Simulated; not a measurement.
All by the program, PBEsol, independent particles, without spin-orbit coupling, without spin polarisation; meshes and broadenings differ.

Q: Order these by static polarisability along x, highest first.
A. PtSeS sheet (P3m1), 3.9 Å² an atom
B. GeSe sheet (Pmn2_1), 4.3 Å² an atom
C. NiSeS sheet (P3m1), 3.4 Å² an atom
D. PtSe2 sheet (P-3m1), 4.1 Å² an atom

A: C (17.89 Å), B (9.61 Å), D (8.77 Å), A (7.79 Å).

For reference: PtSe2 sheet, least direct gap 1.52 eV, static polarisability 8.77 Å, strongest peak along the first axis at 6.29 eV; PtSeS sheet, least direct gap 1.58 eV, static polarisability 7.79 Å, strongest peak along the first axis at 6.66 eV; GeSe sheet, least direct gap 1.17 eV, static polarisability 9.61 Å, strongest peak along the first axis at 2.22 eV; NiSeS sheet, least direct gap 0.75 eV, static polarisability 17.89 Å, strongest peak along the first axis at 1.07 eV.

Cells made by substitution are models, which may or may not match a known phase.

Measured cost of this study's runs, whether or not they are used above (cutoff 420 eV), on shared hosts:

| run | level | formula | atoms | k-mesh | dense mesh | hardware | wall time |
| --- | --- | --- | --- | --- | --- | --- | --- |
| cell relaxation | PBE | PtSe2 | 3 | 8×8×1 | – | 4 threads of Intel Xeon Platinum 8559C (Emerald Rapids) | 6.1 s |
| SCF and bands | PBE | PtSe2 | 3 | 8×8×1 | – | 4 threads of Intel Xeon Platinum 8559C (Emerald Rapids) | 3.2 s |
| SCF and optical response | PBEsol | PtSe2 | 3 | 8×8×1 | 15×15×1 | 4 threads of Intel Xeon Platinum 8559C (Emerald Rapids) | 14 s |
| cell relaxation | PBE | PtSeS | 3 | 9×9×1 | – | 4 threads of Intel Xeon 6975P-C (Granite Rapids) | 12 s |
| SCF and bands | PBE | PtSeS | 3 | 8×8×1 | – | 4 threads of Intel Xeon 6975P-C (Granite Rapids) | 4.9 s |
| SCF and optical response | PBEsol | PtSeS | 3 | 8×8×1 | 15×15×1 | 4 threads of Intel Xeon 6975P-C (Granite Rapids) | 49 s |
| cell relaxation | PBE | GeSe | 4 | 6×7×1 | – | 4 threads of Intel Xeon Platinum 8488C (Sapphire Rapids) | 48 s |
| SCF and bands | PBE | GeSe | 4 | 6×7×1 | – | 4 threads of Intel Xeon Platinum 8488C (Sapphire Rapids) | 8.8 s |
| SCF and optical response | PBEsol | GeSe | 4 | 6×7×1 | 12×12×1 | 4 threads of Intel Xeon Platinum 8488C (Sapphire Rapids) | 59 s |
| cell relaxation | PBE, spin-polarised | NiSeS | 3 | 9×9×1 | – | 4 threads of AMD EPYC 9R14 (Zen 4) | 19 s |
| SCF and bands | PBE, spin-polarised | NiSeS | 3 | 9×9×1 | – | 4 threads of AMD EPYC 9R14 (Zen 4) | 10 s |
| SCF and optical response | PBEsol | NiSeS | 3 | 9×9×1 | 18×18×1 | 4 threads of AMD EPYC 9R14 (Zen 4) | 32 s |
